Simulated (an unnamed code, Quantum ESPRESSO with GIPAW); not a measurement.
# K2ZrF6: reducing one 19F shielding tensor by hand

A GIPAW calculation (PBEsol, plane-wave PAW, Quantum ESPRESSO with GIPAW in a patched development version; no macroscopic shape term) gives this shielding tensor, in ppm and Cartesian axes, for one F site of K2ZrF6 (atom 11; bound to ZrK4; site symmetry 1):

```
     87.32     -122.61       33.40
   -104.00      158.30        3.92
     30.73       10.22      121.78
```

The cell is the C2/c form of a database entry, atoms relaxed, static and at 0 K.

Shifts follow from reference lines fitted to measured solids with this functional and these files. 19F: δ = (90.6 − σ) / 1.258, zero at CFCl3, fitted to 14 measured values, from BaF2, BaLiF3, CdF2, InF3, K3YF6, KF, LiF, MgF2 and NaF and others, with a scatter of 7.1 ppm r.m.s. (CaF2, LaF3 and ScF3 fall off this line, as semilocal functionals put their cations' empty d or f shells too low, and are left out), on σ without the shape term. Kinds of site that fitted badly were split off after the misses were seen, so the scatter is that of the points kept.

**Task.** Find the isotropic shielding, the principal values, span and skew, and the reduced anisotropy and asymmetry, and turn them into shifts.

1. The isotropic value is a third of the trace: (87.32 + 158.30 + 121.78) / 3 = 122.5 ppm.

2. Line positions depend to first order on the symmetric part alone, (σ + σᵀ)/2. The antisymmetric part, at most 9.3 ppm here, drops out. Less the isotropic value, the symmetric part is

```
    -35.15     -113.30       32.06
   -113.30       35.83        7.07
     32.06        7.07       -0.69
```

3. For this traceless matrix D, let p = tr(D²)/6 = 5059 and q = det(D)/2 = -38389. With φ = arccos(q / p^(3/2)) / 3 = 32.04°, the eigenvalues are 2√p cos(φ + 120°·m): 120.6, 5.1 and -125.6. So σ11 = -3.2, σ22 = 127.5 and σ33 = 243.0 ppm.

4. Span Ω = σ33 − σ11 = 246.2 ppm. Skew κ = 3(σ_iso − σ22)/Ω = -0.06.

5. In the Haeberlen order, zz is the value farthest from σ_iso (-3.2), yy the nearest (127.5). The reduced anisotropy is σ_zz − σ_iso = -125.6 ppm and η = (σ_yy − σ_xx)/(σ_zz − σ_iso) = 0.92.

6. On the shift scale δ = (90.6 − σ) / 1.258: δ_iso = -25.4 ppm, δ11 = 74.5, δ22 = -29.4, δ33 = -121.3 ppm. From the shielding alone, a static powder pattern of a rigid site has its edges at δ11 and δ33 and its peak at δ22; dipolar couplings among these abundant spins would blur it. The line's scatter, 7.1 ppm, is the least error to expect on δ_iso. The slope was fitted to isotropic values, so its use on principal values is an assumption.

Measured cost of this study's runs, whether or not they are used above (PBEsol, K2ZrF6, 18 atoms, k-mesh 3×3×3, cutoff 55 Ry), all on 4 MPI ranks of Arm Neoverse V1, shared host:

| program | run | wall time |
| --- | --- | --- |
| Quantum ESPRESSO's pw.x | SCF | 2.1 min |
| Quantum ESPRESSO's gipaw.x | NMR shieldings | 28 min |

Each time is that of one step. Some steps read the files of earlier runs, which need not all be listed here.

[Banner, clock, file and message-heading lines were taken out of the pw.x and gipaw.x logs.]

[Logs are printed without paths, hosts, clocks, repeated set-up lines and the standing remarks that a program may print on its own settings, such as how far it seeks lower states.]

[Hosts, paths, dates, database ids (printed as entryN), source tags and the programs' standing remarks are cut or masked in the printed files.]

[This study's Quantum ESPRESSO runs used a patched development version (8.0dev).]
